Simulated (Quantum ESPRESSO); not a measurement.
**Energy-loss spectra of MgO (Periclase) at finite momentum**

What would EELS show for MgO (Periclase) at finite q? The cell comes from an older database entry, whose edges can differ from later determinations, mostly by under a per cent.

Calculated with Quantum ESPRESSO 7.5; DFT, PBE, plane waves with norm-conserving potentials (PseudoDojo), scalar-relativistic, Liouville-Lanczos linear response at finite momentum transfer.

The database entry behind the starting cell differs from later determinations by our own check (about 0.1 % long), so it need not match the best structure at ambient conditions.

### Step 1. The structure

Symmetry: Fm-3m, No. 225, cubic system. Conventional cell: a = 4.217 Å, b = 4.217 Å, c = 4.217 Å, α = 90.00°, β = 90.00°, γ = 90.00°. Nearest to Mg lie 6 O at 2.11 Å. O has 6 Mg at 2.11 Å nearest. Farther neighbours and most contacts between anions are not listed.

Structure file:

```cif
data_structure
_symmetry_space_group_name_H-M 'Fm-3m'
_symmetry_Int_Tables_number 225
_cell_length_a 4.2170
_cell_length_b 4.2170
_cell_length_c 4.2170
_cell_angle_alpha 90.000
_cell_angle_beta 90.000
_cell_angle_gamma 90.000
_cell_volume 74.99
loop_
_atom_site_label
_atom_site_type_symbol
_atom_site_symmetry_multiplicity
_atom_site_Wyckoff_symbol
_atom_site_fract_x
_atom_site_fract_y
_atom_site_fract_z
_atom_site_occupancy
Mg1 Mg 4 a 0.00000 0.00000 0.00000 1
O1 O 4 b 0.50000 0.00000 0.00000 1
```

### Step 2. Ground state

First the ground state: is it a metal or has it a gap?

This step: DFT, PBE, plane waves with norm-conserving potentials (PseudoDojo), scalar-relativistic, ground state (Quantum ESPRESSO 7.5).

scf.in

```
&control
  calculation = 'scf'
  prefix = 'x'
  outdir = './tmp'
  pseudo_dir = './'
  verbosity = 'high'
/
&system
  ibrav = 0
  nat = 2
  ntyp = 2
  ecutwfc = 90
  occupations = 'smearing'
  smearing = 'fd'
  degauss = 0.003675
  nbnd = 12
/
&electrons
  conv_thr = 1e-09
  electron_maxstep = 100
/
ATOMIC_SPECIES
  Mg 1.0 Mg.upf
  O 1.0 O.upf
CELL_PARAMETERS angstrom
  0.000000000000 2.108500000000 2.108500000000
  2.108500000000 0.000000000000 2.108500000000
  2.108500000000 2.108500000000 0.000000000000
ATOMIC_POSITIONS crystal
  Mg 0.000000000000 0.000000000000 0.000000000000
  O 0.500000000000 0.500000000000 0.500000000000
K_POINTS automatic
  9 9 9 0 0 0
```

Launch:

```
$ mpirun -n 4 pw.x -nk 4 -in scf.in
```

Log:

```text
for quantum simulation of materials; please cite

     using ibrav=0 with symmetry is DISCOURAGED, use correct ibrav instead

     G-vector sticks info
     --------------------
     sticks:   dense  smooth     PW     G-vecs:    dense   smooth      PW
     Sum         793     793    241                14553    14553    2445

     Using Slab Decomposition

     bravais-lattice index     =            0
     lattice parameter (alat)  =       5.6349  a.u.
[...]
hartree contribution      =      41.57527355 Ry
     xc contribution           =     -24.49222037 Ry
     ewald contribution        =     -94.65573450 Ry

     convergence has been achieved in   9 iterations

     XML data file, charge density, pseudopotentials, collected wavefunctions

                                        0.00s GPU  (     284 calls)

=------------------------------------------------------------------------------=
   JOB DONE.
=------------------------------------------------------------------------------=
[key lines of the parts left out:]
!    total energy              =    -152.10219766 Ry
the Fermi energy is    10.0653 ev
```

Elapsed: 3 s, on 4 MPI ranks of Arm Neoverse V2, shared host; peak memory 0.05 GiB.

Read-outs, printed or worked out from the files:

```
total energy           : -152.1 Ry
gap on the k-mesh      : 4.733 eV
direct gap on the mesh : 4.733 eV
```

There is a gap, 4.73 eV on this mesh (points off the mesh can give less).

### Step 3. Ground state with the final occupations

With the gap or the metal settled, the ground state is repeated with the fitting occupations, and the later steps take its density.

scf.in, as its differences from that of step 2:

```diff
@@ -12,6 +12,3 @@
   ecutwfc = 90
-  occupations = 'smearing'
-  smearing = 'fd'
-  degauss = 0.003675
-  nbnd = 12
+  occupations = 'fixed'
 /
```

Launch:

```
$ mpirun -n 4 pw.x -nk 4 -in scf.in
```

Log:

```text
[banner, memory and clock lines left out]

     using ibrav=0 with symmetry is DISCOURAGED, use correct ibrav instead

     G-vector sticks info

     bravais-lattice index     =            0
     lattice parameter (alat)  =       5.6349  a.u.
     unit-cell volume          =     126.5166 (a.u.)^3
     number of atoms/cell      =            2
     number of atomic types    =            2
     number of electrons       =        16.00
     number of Kohn-Sham states=            8
[...]
!    total energy              =    -152.10219765 Ry
     estimated scf accuracy    <          3.0E-10 Ry

     The total energy is the sum of the following terms:
     one-electron contribution =     -74.52944095 Ry
     hartree contribution      =      41.57516272 Ry
     xc contribution           =     -24.49218493 Ry
     ewald contribution        =     -94.65573450 Ry

     convergence has been achieved in   9 iterations

     XML data file, charge density, pseudopotentials, collected wavefunctions

                                        0.00s GPU  (     263 calls)
```

Run time: 2.4 s. Hardware: 4 MPI ranks; peak memory 0.05 GiB; 9.2 s of CPU time.

### Step 4. Loss function, TDDFT

The inverse dielectric function at finite momentum is what electrons and inelastic X-rays measure.

This step: DFT, PBE, plane waves with norm-conserving potentials (PseudoDojo), scalar-relativistic, Liouville-Lanczos linear response at finite momentum transfer (Quantum ESPRESSO 7.5).

eels.in

```
&lr_input
  prefix = 'x'
  outdir = './tmp'
  restart = .false.
/
&lr_control
  calculator = 'lanczos'
  itermax = 300
  q1 = 0.14237
  q2 = 0.0
  q3 = 0.0
  approximation = 'TDDFT'
  pseudo_hermitian = .true.
/
```

spectrum.in

```
&lr_input
  prefix = 'x'
  outdir = './tmp'
  eels = .true.
  itermax0 = 300
  itermax = 20000
  extrapolation = 'osc'
  epsil = 0.02205
  units = 1
  start = 0.0
  end = 40
  increment = 0.08
/
```

Launch:

```
$ mpirun -n 4 turbo_eels.x -nk 4 -in eels.in
$ turbo_spectrum.x -in spectrum.in
```

Log:

```text
[banner, memory and clock lines left out]

     IMPORTANT: XC functional enforced from input :
     Exchange-correlation= PBE
                           (   1   4   3   4   0   0   0)
     Any further DFT definition will be discarded

     G-vector sticks info

     I. Timrov, N. Vast, R. Gebauer, and S. Baroni,
     Electron energy loss and inelastic x-ray scattering cross sections
     from time-dependent density-functional perturbation theory
     Phys. Rev. B 88, 064301 (2013); ibid. 91, 139901 (2015).

     I. Timrov, N. Vast, R. Gebauer, and S. Baroni,
     to time-dependent density-functional perturbation theory
     Comp. Phys. Commun. 196, 460 (2015).

     O. Motornyi, N. Vast, I. Timrov, O. Baseggio, S. Baroni, and A. Dal Corso
     Electron energy loss spectroscopy of bulk gold with ultrasoft
     pseudopotentials and the Liouville-Lanczos method
     Phys. Rev. B  102, 035156 (2020).

     Using the TDDFT approximation

     Transferred momentum: q = (   0.14237   0.00000   0.00000  ) in units 2*pi/a

     G-vector sticks info

     bravais-lattice index     =            0
     lattice parameter (alat)  =       5.6349  a.u.
     unit-cell volume          =     126.5166 (a.u.)^3
     number of atoms/cell      =            2
     number of atomic types    =            2
     number of electrons       =        16.00
     number of Kohn-Sham states=            8
     kinetic-energy cutoff     =      90.0000  Ry
     charge density cutoff     =     360.0000  Ry
     Exchange-correlation= PBE
                           (   1   4   3   4   0   0   0)

     celldm(1)=   5.634916  celldm(2)=   0.000000  celldm(3)=   0.000000
     celldm(4)=   0.000000  celldm(5)=   0.000000  celldm(6)=   0.000000

     crystal axes: (cart. coord. in units of alat)
               a(1) = (   0.000000   0.707107   0.707107 )
               a(2) = (   0.707107   0.000000   0.707107 )
               a(3) = (   0.707107   0.707107   0.000000 )

     reciprocal axes: (cart. coord. in units 2 pi/alat)
               b(1) = ( -0.707107  0.707107  0.707107 )
               b(2) = (  0.707107 -0.707107  0.707107 )
               b(3) = (  0.707107  0.707107 -0.707107 )

     ./Mg.upf
     Pseudo is Norm-conserving, Zval = 10.0
     Generated using ONCVPSP code by D. R. Hamann
     Using radial grid of 1510 points,  4 beta functions with:
                l(1) =   0
                l(2) =   0
                l(3) =   1
                l(4) =   1

     ./O.upf
     Pseudo is Norm-conserving + core correction, Zval =  6.0
     Generated using ONCVPSP code by D. R. Hamann
     Using radial grid of  936 points,  5 beta functions with:
                l(1) =   0
                l(2) =   0
                l(3) =   1
                l(4) =   1
                l(5) =   2

     atomic species   valence    mass     pseudopotential
     Mg               10.00     1.00000     Mg( 1.00)
     O                 6.00     1.00000     O ( 1.00)

     48 Sym. Ops., with inversion, found

   Cartesian axes

     site n.     atom                  positions (alat units)
         1        Mg     tau(   1) = (   0.0000000   0.0000000   0.0000000  )
         2        O      tau(   2) = (   0.7071068   0.7071068   0.7071068  )

     number of k points=   270

     Number of k-points >= 100: set verbosity='high' to print them.

     Dense  grid:    14553 G-vectors     FFT dimensions: (  36,  36,  36)

     The potential is recalculated from file :

     Starting wfcs are    9 atomic wfcs

     Band Structure Calculation
     Davidson diagonalization with overlap

     ethr =  1.00E-11,  avg # of iterations =  9.6

     End of band structure calculation

     Number of k-points >= 100: set verbosity='high' to print the bands.

     highest occupied level (ev):     8.0106

     XML data file, pseudopotentials, collected wavefunctions

     bravais-lattice index     =            0
     lattice parameter (a_0)   =       5.6349  a.u.
     unit-cell volume          =     126.5166 (a.u.)^3
     number of atoms/cell      =            2
     number of atomic types    =            2
     kinetic-energy cut-off    =      90.0000  Ry
     charge density cut-off    =     360.0000  Ry
     Exchange-correlation= PBE
                           (   1   4   3   4   0   0   0)

     celldm(1)=    5.63492  celldm(2)=    0.00000  celldm(3)=    0.00000
     celldm(4)=    0.00000  celldm(5)=    0.00000  celldm(6)=    0.00000

     crystal axes: (cart. coord. in units of a_0)
               a(1) = (  0.0000  0.7071  0.7071 )
               a(2) = (  0.7071  0.0000  0.7071 )
               a(3) = (  0.7071  0.7071  0.0000 )

     reciprocal axes: (cart. coord. in units 2 pi/a_0)
               b(1) = ( -0.7071  0.7071  0.7071 )
               b(2) = (  0.7071 -0.7071  0.7071 )
               b(3) = (  0.7071  0.7071 -0.7071 )

     Atoms inside the unit cell:

   Cartesian axes

     site n.  atom      mass           positions (a_0 units)
        1     Mg      1.0000   tau( 1) = (    0.00000    0.00000    0.00000  )
        2     O       1.0000   tau( 2) = (    0.70711    0.70711    0.70711  )

      8 Sym.Ops. (no q -> -q+G )

                                    s                        frac. trans.

      isym =  1     identity

 cryst.   s( 1) = (     1          0          0      )
                  (     0          1          0      )
                  (     0          0          1      )

 cart.    s( 1) = (  1.0000000 -0.0000000  0.0000000 )
                  ( -0.0000000  1.0000000  0.0000000 )
                  ( -0.0000000  0.0000000  1.0000000 )

 cryst.   s( 2) = (    -1          0          0      )
                  (    -1          0          1      )
                  (    -1          1          0      )

 cart.    s( 2) = (  1.0000000  0.0000000 -0.0000000 )
                  ( -0.0000000 -1.0000000 -0.0000000 )
                  ( -0.0000000 -0.0000000 -1.0000000 )

 cryst.   s( 3) = (     0         -1          1      )
                  (     0          0          1      )
                  (    -1          0          1      )

 cart.    s( 3) = (  1.0000000 -0.0000000 -0.0000000 )
                  ( -0.0000000 -0.0000000  1.0000000 )
                  ( -0.0000000 -1.0000000  0.0000000 )

 cryst.   s( 4) = (     0          1         -1      )
                  (    -1          1          0      )
                  (     0          1          0      )

 cart.    s( 4) = (  1.0000000  0.0000000  0.0000000 )
                  ( -0.0000000  0.0000000 -1.0000000 )
                  ( -0.0000000  1.0000000 -0.0000000 )

 cryst.   s( 5) = (     0         -1          1      )
[...]
cart.    s( 5) = (  1.0000000 -0.0000000 -0.0000000 )
[...]
cryst.   s( 6) = (     0          1         -1      )
[...]
cart.    s( 6) = (  1.0000000  0.0000000  0.0000000 )
[...]
cryst.   s( 7) = (    -1          0          0      )
                  (    -1          1          0      )
                  (    -1          0          1      )

 cart.    s( 7) = (  1.0000000 -0.0000000  0.0000000 )
                  ( -0.0000000 -0.0000000 -1.0000000 )
                  ( -0.0000000 -1.0000000 -0.0000000 )

 cryst.   s( 8) = (     1          0          0      )
                  (     0          0          1      )
                  (     0          1          0      )

 cart.    s( 8) = (  1.0000000  0.0000000 -0.0000000 )
                  ( -0.0000000  0.0000000  1.0000000 )
                  ( -0.0000000  1.0000000  0.0000000 )

     G cutoff =  289.5461  (  14553 G-vectors)     FFT grid: ( 36, 36, 36)
     number of k points=   270
                       cart. coord. in units 2pi/a_0
        k(    1) = (   0.0000000   0.0000000   0.0000000), wk =   0.0027435
        k(    2) = (   0.1423700   0.0000000   0.0000000), wk =   0.0000000
        k(    3) = (   0.0785674   0.0785674  -0.0785674), wk =   0.0109739
        k(    4) = (   0.2209374   0.0785674  -0.0785674), wk =   0.0000000
        k(    5) = (   0.1571348   0.1571348  -0.1571348), wk =   0.0109739
        k(    6) = (   0.2995048   0.1571348  -0.1571348), wk =   0.0000000
        k(    7) = (   0.2357023   0.2357023  -0.2357023), wk =   0.0109739
        k(    8) = (   0.3780723   0.2357023  -0.2357023), wk =   0.0000000
        k(    9) = (   0.3142697   0.3142697  -0.3142697), wk =   0.0109739
        k(   10) = (   0.4566397   0.3142697  -0.3142697), wk =   0.0000000
        k(   11) = (   0.1571348   0.0000000  -0.0000000), wk =   0.0027435
        k(   12) = (   0.2995048   0.0000000  -0.0000000), wk =   0.0000000
        k(   13) = (   0.2357023   0.0785674  -0.0785674), wk =   0.0109739
        k(   14) = (   0.3780723   0.0785674  -0.0785674), wk =   0.0000000
        k(   15) = (   0.3142697   0.1571348  -0.1571348), wk =   0.0109739
        k(   16) = (   0.4566397   0.1571348  -0.1571348), wk =   0.0000000
[...]
k(  263) = (   0.7071068   0.3928371  -0.0785674), wk =   0.0219479
        k(  264) = (   0.8494768   0.3928371  -0.0785674), wk =   0.0000000
        k(  265) = (   0.0785674   0.7071068  -0.3928371), wk =   0.0109739
        k(  266) = (   0.2209374   0.7071068  -0.3928371), wk =   0.0000000
        k(  267) = (  -0.3928371   0.7071068  -0.0785674), wk =   0.0109739
        k(  268) = (  -0.2504671   0.7071068  -0.0785674), wk =   0.0000000
        k(  269) = (   0.3928371   0.7071068   0.0785674), wk =   0.0109739
        k(  270) = (   0.5352071   0.7071068   0.0785674), wk =   0.0000000

     ./Mg.upf
     Pseudo is Norm-conserving, Zval = 10.0
     Generated using ONCVPSP code by D. R. Hamann
     Using radial grid of 1510 points,  4 beta functions with:
                l(1) =   0
                l(2) =   0
                l(3) =   1
                l(4) =   1

     ./O.upf
     Pseudo is Norm-conserving + core correction, Zval =  6.0
     Generated using ONCVPSP code by D. R. Hamann
     Using radial grid of  936 points,  5 beta functions with:
                l(1) =   0
                l(2) =   0
                l(3) =   1
                l(4) =   1
                l(5) =   2

     LANCZOS LINEAR-RESPONSE SPECTRUM CALCULATION

     Using the pseudo-Hermitian Lanczos algorithm

     Number of Lanczos iterations =    300

     Lanczos iteration:      1
     alpha(00000001)=  0.000000
     beta (00000001)=  0.481583
     gamma(00000001)=  0.481583
     z1=       1  0.000000000000000E+00  0.000000000000000E+00

     Lanczos iteration:      2
     alpha(00000002)=  0.000000
     beta (00000002)= 14.693525
     gamma(00000002)= 14.693525
     z1=       1  0.327752147128369E-01 -0.139628505178677E-17

     Lanczos iteration:      3
     alpha(00000003)=  0.000000
     beta (00000003)= 27.962813
     gamma(00000003)= 27.962813
     z1=       1  0.000000000000000E+00  0.000000000000000E+00

     Lanczos iteration:      4
     alpha(00000004)=  0.000000
     beta (00000004)= 32.936826
     gamma(00000004)= 32.936826
     z1=       1 -0.278256084733492E-01  0.167428082129767E-14

     Lanczos iteration:      5
     alpha(00000005)=  0.000000
     beta (00000005)= 41.239648
     gamma(00000005)= 41.239648
     z1=       1  0.000000000000000E+00  0.000000000000000E+00

     Lanczos iteration:      6
     alpha(00000006)=  0.000000
     beta (00000006)= 49.825232
     gamma(00000006)= 49.825232
     z1=       1  0.230308670652308E-01 -0.231268041103020E-14

     Lanczos iteration:      7
     alpha(00000007)=  0.000000
     beta (00000007)= 50.576732
     gamma(00000007)= 50.576732
     z1=       1  0.000000000000000E+00  0.000000000000000E+00

     Lanczos iteration:      8
     alpha(00000008)=  0.000000
     beta (00000008)= 46.642475
     gamma(00000008)= 46.642475
     z1=       1 -0.249735033137382E-01  0.338591944486939E-14

     Lanczos iteration:      9
     alpha(00000009)=  0.000000
     beta (00000009)= 43.943278
     gamma(00000009)= 43.943278
     z1=       1  0.000000000000000E+00  0.000000000000000E+00

     Lanczos iteration:     10
     alpha(00000010)=  0.000000
     beta (00000010)= 45.267081
     gamma(00000010)= 45.267081
     z1=       1  0.242431714397493E-01 -0.409656562644475E-14

[... 280 further cycles ...]
     Lanczos iteration:    291
     alpha(00000291)=  0.000000
     beta (00000291)= 46.900448
     gamma(00000291)= 46.900448
     z1=       1  0.000000000000000E+00  0.000000000000000E+00

     Lanczos iteration:    292
     alpha(00000292)=  0.000000
     beta (00000292)= 47.586277
     gamma(00000292)= 47.586277
     z1=       1 -0.277467030293367E-02  0.936207510862932E-14

     Lanczos iteration:    293
     alpha(00000293)=  0.000000
     beta (00000293)= 47.018747
     gamma(00000293)= 47.018747
     z1=       1  0.000000000000000E+00  0.000000000000000E+00

     Lanczos iteration:    294
     alpha(00000294)=  0.000000
     beta (00000294)= 47.582630
     gamma(00000294)= 47.582630
     z1=       1  0.274178878842798E-02 -0.946117657749556E-14

     Lanczos iteration:    295
     alpha(00000295)=  0.000000
     beta (00000295)= 47.007351
     gamma(00000295)= 47.007351
     z1=       1  0.000000000000000E+00  0.000000000000000E+00

     Lanczos iteration:    296
     alpha(00000296)=  0.000000
     beta (00000296)= 47.444749
     gamma(00000296)= 47.444749
     z1=       1 -0.271651195698311E-02  0.956163682559117E-14

     Lanczos iteration:    297
     alpha(00000297)=  0.000000
     beta (00000297)= 46.976231
     gamma(00000297)= 46.976231
     z1=       1  0.000000000000000E+00  0.000000000000000E+00

     Lanczos iteration:    298
     alpha(00000298)=  0.000000
     beta (00000298)= 47.554420
     gamma(00000298)= 47.554420
     z1=       1  0.268348332793337E-02 -0.960690604918534E-14

     Lanczos iteration:    299
     alpha(00000299)=  0.000000
     beta (00000299)= 46.960334
     gamma(00000299)= 46.960334
     z1=       1  0.000000000000000E+00  0.000000000000000E+00

     Lanczos iteration:    300
     alpha(00000300)=  0.000000
     beta (00000300)= 47.431094
     gamma(00000300)= 47.431094
     z1=       1 -0.265684936783853E-02  0.965380417365000E-14
     End of Lanczos iterations

     Finished linear response calculation...

                                        0.00s GPU  (     150 calls)
                                        0.00s GPU  (    5100 calls)

     US routines

     EELS routines
                                        0.00s GPU  (     150 calls)
```

Run time: 1.9 min. Hardware: 4 MPI ranks; peak memory 0.14 GiB.

Numbers from this step:

* f-sum rule violated by: 75.39 %
* centre of weight of the strongest loss peak in the window: 22.42 eV

(Part 1 of 2 ends here.)

[Machine, clock, banner and «Message from routine» lines are left out of the logs.]

[Logs are printed without paths, hosts, clocks, repeated set-up lines and the standing remarks that a program may print on its own settings, such as how far it seeks lower states.]

[Hosts, paths, dates, database ids (printed as entryN), source tags and the programs' standing remarks are cut or masked in the printed files.]
